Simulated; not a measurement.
# Decaying states in the gap of Ga2HgTe4

How good a tunnel barrier is Ga2HgTe4, and along which direction does it leak most?

Calculated with an electronic-structure code; PBE DFT, plane waves, PAW files, in the first sound run; inputs show where later runs differ.

## (1) The structure

Symmetry: I-42m, No. 121, tetragonal system. The conventional cell has a = 5.996 Å, b = 5.996 Å, c = 12.619 Å, α = 90.00°, β = 90.00°, γ = 90.00°. Nearest to Ga lie 4 Te at 2.66 Å. Hg has 4 Te at 2.83 Å nearest. Nearest to Te lie 2 Ga at 2.66 Å and 1 Hg at 2.83 Å. Farther neighbours and most contacts between anions are not listed.

## (2) The bulk crystal and its band edges

The energy window and the wavevectors of the next steps follow from the band edges, so these are searched first, off the mesh as well.

input.yaml

```yaml
crystal:
  lattice:
    - [-2.99794306, 2.99794306, 6.30953077]
    - [2.99794306, -2.99794306, 6.30953077]
    - [2.99794306, 2.99794306, -6.30953077]
  atoms:
    - { symbol: Ga, position: [0.75, 0.25, 0.5] }
    - { symbol: Ga, position: [0.25, 0.75, 0.5] }
    - { symbol: Hg, position: [0.0, 0.0, 0.0] }
    - { symbol: Te, position: [0.84563645, 0.40242052, 0.0] }
    - { symbol: Te, position: [0.40242052, 0.84563645, 0.0] }
    - { symbol: Te, position: [0.15436355, 0.15436355, 0.55678407] }
    - { symbol: Te, position: [0.59757948, 0.59757948, 0.44321593] }
kpoints:
  mp_grid: { grid: [5, 5, 5] }
  band_path: { path: [VBM, CBM], npoints: 30 }
scf:
  occupations: { method: fixed }
hamiltonian:
  xc: pbe
output:
  eigenvalues: true
```

On the command line:

```sh
$ dft run input.yaml --threads 2 --pin off --max-ram 4096MiB --backend cpu --events-out ev --progress --plain --runs-dir out
```

Numbers of over 12 decimals in the logs are rounded to 6 here.

Log:

```text
Engine: dft, aarch64-unknown-linux-gnu
Pseudopotentials: kind: paw
Pseudopotential: Ga, paw, valence charge 13, recommended cutoff 420 eV (normal), Ga.paw
Pseudopotential: Hg, paw, valence charge 20, recommended cutoff 420 eV (normal), Hg.paw
Pseudopotential: Te, paw, valence charge 16, recommended cutoff 420 eV (normal), Te.paw
Functional definition: PBE
  parameter kappa = 0.804
  parameter beta = 0.066725
  exchange = pbe_x(kappa = kappa, mu = beta*pi^2/3)
  correlation = pbe_c(beta = beta)
Crystal: 7 atoms, lattice volume = 226.832 Å³
Basis set: ecut = 420 eV, 4429 PW (Γ)
Bands: 66, of which v1, the nominal top of the filled ones, is band 55 counted from 1 (54 counted from 0)
Symmetry: 8 space group operations
Space group: I-42m (ITA 121), of the structure as read, at distance tolerance 6.1e-5 Å
k-points: 18 of 125 (time reversal used)
Non-local potential: Ga, projectors of the file, l = 0: 2, l = 1: 2, l = 2: 3, l = 3: 1
Non-local potential: Hg, projectors of the file, l = 0: 3, l = 1: 2, l = 2: 2, l = 3: 1
Non-local potential: Te, projectors of the file, l = 0: 2, l = 1: 2, l = 2: 2, l = 3: 2
PAW form: soft (Blöchl's): semilocal exchange-correlation on the pseudo side does not see the compensation charge
PAW one-centre angular grid: Ga, 590 points (default); XC on 64 Gauss nodes
PAW one-centre angular grid: Hg, 590 points (default); XC on 64 Gauss nodes
PAW one-centre angular grid: Te, 590 points (default); XC on 64 Gauss nodes
Initial density: superposition of atomic densities (neutral atoms: chi_scale 0, normalization atom), corrected by the library's trained network
Initial wavefunctions: pseudopotential atomic-orbital guess
Functional: x = pbe(κ = 0.804, μ = 0.219515), c = pbe(β = 0.066725)
SCF iter   1: F=—  HF=-49301.327111 eV  |F-HF|=—  |Δ(HF+E_count)|=         —  Δρ=8.60e-4  dr2=2.10e-3  ethr=1.77e-3  ⟨swp⟩=5.0  Hψ=3685  notcnv=0  defer=153
preconditioner: auto → Resta (q_TF=auto, 2.418 Å⁻¹)  ε∞=3.5  [insulator: Δε(μ)=0.434 eV  Ē_g=12.227 eV  n_scr=60 (ndim 8)  ℏωp=19.4 eV  f_vac=0.097  ε∞_Penn≈3.5]
SCF iter   2: F=—  HF=-49301.327907 eV  |F-HF|=—  |Δ(HF+E_count)|=   7.95e-4  Δρ=4.93e-4  dr2=6.36e-4  ethr=1.91e-6  ⟨swp⟩=3.2  Hψ=2553  notcnv=0  defer=162
SCF iter   3: F=—  HF=-49301.328218 eV  |F-HF|=—  |Δ(HF+E_count)|=   3.11e-4  Δρ=1.38e-4  dr2=5.80e-5  ethr=5.78e-7  ⟨swp⟩=2.0  Hψ=1512  notcnv=0  defer=162
SCF iter   4: F=—  HF=-49301.328214 eV  |F-HF|=—  |Δ(HF+E_count)|=   4.30e-6  Δρ=5.99e-5  dr2=1.13e-5  ethr=5.27e-8  ⟨swp⟩=2.3  Hψ=1589  notcnv=0  defer=122
SCF iter   5: F=—  HF=-49301.328220 eV  |F-HF|=—  |Δ(HF+E_count)|=   6.46e-6  Δρ=2.03e-5  dr2=1.49e-6  ethr=1.03e-8  ⟨swp⟩=2.0  Hψ=1656  notcnv=0  defer=123
SCF iter   6: F=—  HF=-49301.328221 eV  |F-HF|=—  |Δ(HF+E_count)|=   1.03e-6  Δρ=1.15e-5  dr2=2.48e-7  ethr=1.36e-9  ⟨swp⟩=2.0  Hψ=2070  notcnv=0  defer=128
SCF iter   7: F=-49301.328221 eV  HF=-49301.328221 eV  |F-HF|=3.15e-8  |Δ(HF+E_count)|=   8.02e-8  Δρ=4.06e-6  dr2=3.87e-8  ethr=9.09e-11  ⟨swp⟩=11.1  Hψ=4854  notcnv=0
SCF 1 converged in 7 iterations: F = -49301.328221 eV  dr2 = 3.87e-8
  greatest PAW one-centre occupation: 1.000 electrons in one spin orbital (limit 2), on the Hg atom at site 2 (counted from 0), in its partial waves of l = 0
NSCF: frozen V_eff on 30 k-points
NSCF: frozen V_eff on 30 k-points
[...]
SCF converged after 7 iterations
Free energy (F): -49301.328221 eV
Harris-Foulkes:  -49301.328221 eV  (|F-HF|=3.15e-8)
Internal energy: -49301.328221 eV  (E = F + TS)
E sigma→0 (E₀):  -49301.328221 eV
Fermi energy:    7.494137 eV
--- Per-component energies (eV) ---
  E_band       = -1770.737205
  E_kinetic    = 1554.755781
  E_local      = -13423.451438  (includes V_loc(G=0)·N_el)
  E_nonlocal   = -318.539419
  E_hartree    = 6996.942499
  E_xc         = -853.899643
  E_vxc        = -792.231093  (∫ρ·V_xc dr)
  E_paw        = -32572.416125  (= ΣΔE_a)
  E_vpaw       = -2785.163210  (= ΣTr[D̂ρ^β])
  E_aug_tail   = -0.000072  (compensation charges beyond the density's cutoff)
  E_ewald      = -10684.719803
  E_smearing   = -0.000000  (= −TS)
  E_closure    = -0.000000  (closes the sum)
  Σ components = -49301.328221   (vs F -49301.328221, Δ=0.00e0)
--- Band table (eV; the first three rows and the last of 18) ---
  k-point 0: bands = [... 51 lower, 5.1166, 7.1937, 7.4941, 7.4941, 7.9238, 8.9691, 9.3535, 10.1316, ... 7 higher]
  k-point 1: bands = [... 51 lower, 5.7640, 5.9362, 6.6022, 7.4361, 8.7462, 9.5331, 9.7525, 10.7242, ... 7 higher]
  k-point 2: bands = [... 51 lower, 5.9158, 6.4762, 6.7680, 7.1631, 8.5757, 9.1485, 9.1940, 11.3803, ... 7 higher]
  k-point 17: bands = [... 51 lower, 5.4266, 5.7620, 6.6447, 6.6686, 8.7228, 9.2398, 9.3023, 9.8891, ... 7 higher]
```

It took 2.3 min on 2 threads of Arm Neoverse N1, shared host; peak memory 0.62 GiB.

In the SCF lines HF is the Harris–Foulkes energy and dr2 the Hartree energy of the density residual, in eV; the loop may stop once dr2 is under the threshold and the program's other checks hold. Hψ counts applications of the Hamiltonian.

Numbers from this step:

* free energy: -49301.3282 eV
* Fermi energy: 7.494 eV
* gap on the k-mesh: 0.4296 eV
* gap on path: 0.4296 eV, by band count; negative where bands overlap
* direct gap on path: 0.4296 eV
* edge places on path: 0, 0 1/A along the path

Levels at VBM (eV): -6.78, -6.77, -6.75, -6.74, -6.65, -6.65, -5.87, -3.98, -3.56, -2.74, -2.74, -2.64, -2.38, -2.38, -0.30, 0.00, 0.00, 0.43, 1.48, 1.86, 2.64, 3.97, 3.97, 4.14, 4.14, 4.44, 5.25, 5.70.

The searched edges give 0.430 eV, as on the mesh.

## (3) Complex bands

This step: PBE DFT, plane waves, PAW files; complex bands by layer matching along the plane's normal.

The same crystal is laid in a cell whose first two vectors span the (001) plane (indices of the standard conventional cell, whose axes can be ordered otherwise than in the bulk input). At fixed energy and wavevector in the plane the solver finds all kz, real and complex. A few wavevectors are listed, (0, 0) and (0.5, 0) in units of the plane's reciprocal vectors; the slowest state needn't be among them.

input.yaml

```yaml
crystal:
  lattice:
    - [5.99588612, 0.0, 0.0]
    - [0.0, 5.99588612, 0.0]
    - [2.99794306, 2.99794306, 6.30953077]
  atoms:
    - { symbol: Ga, position: [0.75, 0.25, 0.5] }
    - { symbol: Ga, position: [0.25, 0.75, 0.5] }
    - { symbol: Hg, position: [0.0, 0.0, 0.0] }
    - { symbol: Te, position: [0.15436355, 0.59757948, 0.24805697] }
    - { symbol: Te, position: [0.59757948, 0.15436355, 0.24805697] }
    - { symbol: Te, position: [0.40242052, 0.40242052, 0.75194303] }
    - { symbol: Te, position: [0.84563645, 0.84563645, 0.75194303] }
kpoints:
  mp_grid: { grid: [4, 4, 4] }
scf:
  occupations: { method: fixed }
hamiltonian:
  xc: pbe
output:
  eigenvalues: true
  transmission:
    leads: [[0, 0]]
    kpoints: [[0.0, 0.0], [0.5, 0.0]]
    e_range: [-1.0, 1.43]
    de: 0.05
```

Log:

```text
[...]
Crystal: 7 atoms, lattice volume = 226.832 Å³
Basis set: ecut = 420 eV, 4429 PW (Γ)
Bands: 66, of which v1, the nominal top of the filled ones, is band 55 counted from 1 (54 counted from 0)
Symmetry: 8 space group operations
[...]
k-points: 13 of 64 (time reversal used)
[...]
SCF iter   1: F=—  HF=-49301.321416 eV  |F-HF|=—  |Δ(HF+E_count)|=         —  Δρ=8.40e-4  dr2=1.94e-3  ethr=1.77e-3  ⟨swp⟩=5.1  Hψ=2686  notcnv=0  defer=109
[...]
SCF iter   7: F=-49301.322745 eV  HF=-49301.322744 eV  |F-HF|=4.80e-8  |Δ(HF+E_count)|=   2.51e-7  Δρ=3.73e-6  dr2=3.56e-8  ethr=9.09e-11  ⟨swp⟩=11.2  Hψ=3460  notcnv=0
SCF 1 converged in 7 iterations: F = -49301.322745 eV  dr2 = 3.56e-8
[...]
transmission: 8 of 16 steps passed
transmission: 16 of 16 steps passed
SCF converged after 7 iterations
Free energy (F): -49301.322745 eV
[...]
Internal energy: -49301.322745 eV  (E = F + TS)
E sigma→0 (E₀):  -49301.322745 eV
Fermi energy:    7.494496 eV
[...]
--- Band table (eV; the first three rows and the last of 13) ---
  k-point 0: bands = [... 51 lower, 5.1172, 7.1945, 7.4945, 7.4945, 7.9243, 8.9692, 9.3541, 10.1324, ... 7 higher]
  k-point 1: bands = [... 51 lower, 5.2544, 6.0504, 7.1371, 7.1371, 8.6436, 9.0621, 9.2167, 9.4757, ... 7 higher]
  k-point 2: bands = [... 51 lower, 5.4261, 5.7448, 6.7678, 6.7678, 8.5682, 8.7248, 9.0546, 9.5436, ... 7 higher]
  k-point 12: bands = [... 51 lower, 5.7797, 5.9074, 7.2020, 7.2020, 8.7639, 8.7639, 9.1434, 11.5274, ... 7 higher]
--- Transmission ---
  basis      : 317 plane waves across, 8 finite elements along
  points     : 2, as listed
  energies   : 49 from -1.000000 to 1.400000 eV about the Fermi level, 0.050000 eV apart; the leads are filled to 0.214904 eV, and channels, transmission and decay are at 0.200000 eV
  crystal 0  : Hg1Te4Ga2, at the sites [0, 0], period 6.3095 Å: whole cells are its period
    offset         : up to 0.0000 Å between an atom of the period and one for which it stands
    channels       : 0.000000e0 a spin
    conductance    : none, the energies end too early or step too widely for 300 K: set another output.transmission.e_range or a lower de, or, where they end at an eighth of basis.ecutwfc, a higher one
    slowest decay  : 0.0583 /Å at (0.0000, 0.0000)
```

Run time: 2.9 min. Hardware: 2 threads; peak memory 1 GiB.

Numbers from this step:

| Item | Value |
| --- | --- |
| free energy | -49301.3227 eV |
| gap on the k-mesh | 0.4298 eV |
| level to which the leads are filled | 0.2149 eV from the Fermi level |
| decay constant at the filling level, zone centre | 0.05828 Å⁻¹ |
| decay constant at the filling level, slowest listed point | 0.0583 Å⁻¹ |

K parallel (0, 0); values up to 1.5 1/Å, a degenerate pair printed once or twice; energies at which all values exceed this have no row. Table of Im kz of the slowest decaying states by energy, zero at the highest filled level on the SCF mesh:

| energy (eV) | decay 1 (Å⁻¹) | decay 2 (Å⁻¹) | decay 3 (Å⁻¹) | decay 4 (Å⁻¹) |
| --- | --- | --- | --- | --- |
| -1.000 | 0.170 | 0.241 | 0.341 | 0.348 |
| -0.800 | 0.0942 | 0.255 | 0.332 | 0.353 |
| -0.600 | 0.265 | 0.321 | 0.354 | 0.833 |
| -0.400 | 0.270 | 0.308 | 0.353 | 0.797 |
| -0.200 | 0.0419 | 0.272 | 0.293 | 0.349 |
| 0.000 | 0.00252 | 0.00253 | 0.0607 | 0.270 |
| 0.200 | 0.0583 | 0.157 | 0.252 | 0.265 |
| 0.400 | 0.0254 | 0.211 | 0.225 | 0.255 |
| 0.600 | 0.192 | 0.241 | 0.246 | 0.312 |
| 0.800 | 0.149 | 0.221 | 0.271 | 0.296 |
| 1.000 | 0.0784 | 0.188 | 0.278 | 0.289 |
| 1.200 | 0.0995 | 0.257 | 0.302 | 0.375 |
| 1.400 | 0.156 | 0.232 | 0.245 | 0.311 |

K parallel (0, 0). Re kz of states that move upwards against energy, zero at the highest filled level on the SCF mesh:

| energy (eV) | channel 1 (Å⁻¹) | channel 2 (Å⁻¹) | channel 3 (Å⁻¹) |
| --- | --- | --- | --- |
| -1.000 | -0.166 | - | - |
| -0.900 | -0.148 | - | - |
| -0.850 | -0.139 | - | - |
| -0.750 | -0.120 | - | - |
| -0.650 | -0.396 | -0.396 | -0.102 |
| -0.600 | -0.365 | -0.365 | -0.0918 |
| -0.500 | -0.314 | -0.314 | -0.0713 |
| -0.400 | -0.268 | -0.268 | -0.0477 |
| -0.350 | -0.246 | -0.246 | -0.0328 |
| -0.250 | -0.200 | -0.200 | - |
| -0.150 | -0.150 | -0.150 | - |
| -0.100 | -0.121 | -0.121 | - |
| 0.000 | - | - | - |
| 0.100 | - | - | - |
| 0.150 | - | - | - |
| 0.250 | - | - | - |
| 0.300 | - | - | - |
| 0.400 | - | - | - |
| 0.500 | 0.0425 | - | - |
| 0.550 | 0.0578 | - | - |
| 0.650 | 0.0845 | - | - |
| 0.750 | 0.110 | - | - |
| 0.800 | 0.123 | - | - |
| 0.900 | 0.151 | - | - |
| 1.000 | 0.182 | - | - |
| 1.050 | 0.201 | - | - |
| 1.150 | -0.417 | 0.250 | - |
| 1.250 | -0.374 | - | - |
| 1.300 | -0.357 | - | - |
| 1.400 | -0.327 | - | - |

K parallel (0.5, 0); values up to 1.5 1/Å, a degenerate pair printed once or twice; energies at which all values exceed this have no row. Table of Im kz of the slowest decaying states by energy, zero at the highest filled level on the SCF mesh:

| energy (eV) | decay 1 (Å⁻¹) | decay 2 (Å⁻¹) | decay 3 (Å⁻¹) | decay 4 (Å⁻¹) |
| --- | --- | --- | --- | --- |
| -1.000 | 0.0322 | 0.103 | 0.871 | 1.29 |
| -0.900 | 0.128 | 0.133 | 0.855 | 1.28 |
| -0.800 | 0.160 | 0.173 | 0.839 | 1.28 |
| -0.700 | 0.179 | 0.204 | 0.823 | 1.28 |
| -0.600 | 0.194 | 0.228 | 0.807 | 1.27 |
| -0.500 | 0.206 | 0.248 | 0.791 | 1.27 |
| -0.400 | 0.215 | 0.265 | 0.775 | 1.27 |
| -0.350 | 0.219 | 0.272 | 0.767 | 1.26 |
| -0.250 | 0.225 | 0.285 | 0.751 | 1.26 |
| -0.150 | 0.230 | 0.297 | 0.735 | 1.26 |
| -0.050 | 0.234 | 0.306 | 0.720 | 1.25 |
| 0.000 | 0.235 | 0.311 | 0.712 | 1.25 |
| 0.050 | 0.236 | 0.315 | 0.704 | 1.25 |
| 0.150 | 0.238 | 0.322 | 0.689 | 1.25 |
| 0.250 | 0.238 | 0.328 | 0.673 | 1.24 |
| 0.350 | 0.237 | 0.332 | 0.658 | 1.24 |
| 0.450 | 0.236 | 0.336 | 0.643 | 1.23 |
| 0.550 | 0.234 | 0.339 | 0.629 | 1.22 |
| 0.650 | 0.230 | 0.341 | 0.614 | 1.20 |
| 0.750 | 0.226 | 0.341 | 0.599 | 1.19 |
| 0.800 | 0.223 | 0.341 | 0.592 | 1.18 |
| 0.900 | 0.217 | 0.341 | 0.578 | 1.16 |
| 1.000 | 0.209 | 0.339 | 0.564 | 1.15 |
| 1.100 | 0.201 | 0.336 | 0.550 | 1.14 |
| 1.200 | 0.190 | 0.332 | 0.536 | 1.12 |
| 1.300 | 0.177 | 0.327 | 0.523 | 1.11 |
| 1.400 | 0.161 | 0.320 | 0.510 | 1.09 |

At the listed wavevectors the last open channel is at -0.05 eV and the next at +0.45 eV on the grid. At +0.20 eV, the grid energy nearest the filling level (the middle of the gap on the SCF mesh), the slowest state at the listed wavevectors decays with κ = 0.0583 Å⁻¹, its amplitude falling by e over 17 Å. Through 1 nm of this crystal that state's transmission falls by exp(−2 × 0.0583 Å⁻¹ × 10 Å) = 0.31.

## (4) Decay over the two-dimensional zone

The listed points could miss the slowest state, so one energy near mid-gap is solved on a mesh of 8×8.

Changes to input.yaml since step 3:

```diff
@@ -21,6 +21,2 @@
   eigenvalues: true
-  transmission:
-    leads: [[0, 0]]
-    kpoints: [[0.0, 0.0], [0.5, 0.0]]
-    e_range: [-1.0, 1.43]
-    de: 0.05
+  transmission: { leads: [[0, 0]], kmesh: [8, 8], e_range: [0.21, 0.22], de: 0.05 }
```

Log:

```text
[...]
Crystal: 7 atoms, lattice volume = 226.832 Å³
Basis set: ecut = 420 eV, 4429 PW (Γ)
Bands: 66, of which v1, the nominal top of the filled ones, is band 55 counted from 1 (54 counted from 0)
Symmetry: 8 space group operations
[...]
k-points: 13 of 64 (time reversal used)
[...]
SCF iter   1: F=—  HF=-49301.321416 eV  |F-HF|=—  |Δ(HF+E_count)|=         —  Δρ=8.40e-4  dr2=1.94e-3  ethr=1.77e-3  ⟨swp⟩=5.1  Hψ=2686  notcnv=0  defer=109
[...]
SCF iter   7: F=-49301.322745 eV  HF=-49301.322744 eV  |F-HF|=4.80e-8  |Δ(HF+E_count)|=   2.51e-7  Δρ=3.73e-6  dr2=3.56e-8  ethr=9.09e-11  ⟨swp⟩=11.2  Hψ=3460  notcnv=0
SCF 1 converged in 7 iterations: F = -49301.322745 eV  dr2 = 3.56e-8
[...]
transmission: 32 of 168 steps passed
transmission: 64 of 168 steps passed
[...]
transmission: 168 of 168 steps passed
SCF converged after 7 iterations
Free energy (F): -49301.322745 eV
[...]
Internal energy: -49301.322745 eV  (E = F + TS)
E sigma→0 (E₀):  -49301.322745 eV
Fermi energy:    7.494496 eV
[...]
--- Band table (eV; the first three rows and the last of 13) ---
  k-point 0: bands = [... 51 lower, 5.1172, 7.1945, 7.4945, 7.4945, 7.9243, 8.9692, 9.3541, 10.1324, ... 7 higher]
  k-point 1: bands = [... 51 lower, 5.2544, 6.0504, 7.1371, 7.1371, 8.6436, 9.0621, 9.2167, 9.4757, ... 7 higher]
  k-point 2: bands = [... 51 lower, 5.4261, 5.7448, 6.7678, 6.7678, 8.5682, 8.7248, 9.0546, 9.5436, ... 7 higher]
  k-point 12: bands = [... 51 lower, 5.7797, 5.9074, 7.2020, 7.2020, 8.7639, 8.7639, 9.1434, 11.5274, ... 7 higher]
--- Transmission ---
  basis      : 317 plane waves across, 8 finite elements along
  points     : 21, standing for a mesh of 8 x 8
  energies   : 1 from 0.210000 to 0.210000 eV about the Fermi level; the leads are filled to 0.214904 eV, and channels, transmission and decay are at 0.210000 eV
  crystal 0  : Hg1Te4Ga2, at the sites [0, 0], period 6.3095 Å: whole cells are its period
[...]
channels       : 0.000000e0 a spin
    conductance    : none, crystal 0 has no channel at the energies, or these end too early or step too widely for 300 K: set another output.transmission.e_range or a lower de, or, where they end at an eighth of basis.ecutwfc, a higher one
    slowest decay  : 0.0576 /Å at (0.0000, 0.0000)
```

The job ended after 3.1 min (2 threads; peak memory 1.3 GiB).

Numbers from this step:

- least decay constant on the mesh: 0.0576 Å⁻¹

Slowest decay constant (1/Å; 0 where a channel is open) over k1 and k2. At 0.2100 eV from the Fermi level.

Values, 8 rows by 8 columns:
```
0.207 0.168 0.196 0.239 0.244 0.239 0.196 0.168
0.260 0.196 0.178 0.190 0.192 0.190 0.178 0.196
0.271 0.239 0.190 0.164 0.146 0.164 0.190 0.239
0.238 0.244 0.192 0.146 0.058 0.146 0.192 0.244
0.271 0.239 0.190 0.164 0.146 0.164 0.190 0.239
0.260 0.196 0.178 0.190 0.192 0.190 0.178 0.196
0.207 0.168 0.196 0.239 0.244 0.239 0.196 0.168
0.176 0.207 0.260 0.271 0.238 0.271 0.260 0.207
```
Columns: k1 (b1) from -0.5 to 0.375; rows upwards: k2 (b2) from -0.5 to 0.375.

The least value on the mesh is 0.0576 Å⁻¹ at +0.21 eV. At that energy the listed points give about 0.0575 Å⁻¹ by interpolation, so the mesh holds no clearly slower state.

(Continued in part 2 of 2.)

[Logs are printed without paths, hosts, clocks, repeated set-up lines and the standing remarks that a program may print on its own settings, such as how far it seeks lower states.]

[Hosts, paths, dates, database ids (printed as entryN), source tags and the programs' standing remarks are cut or masked in the printed files.]
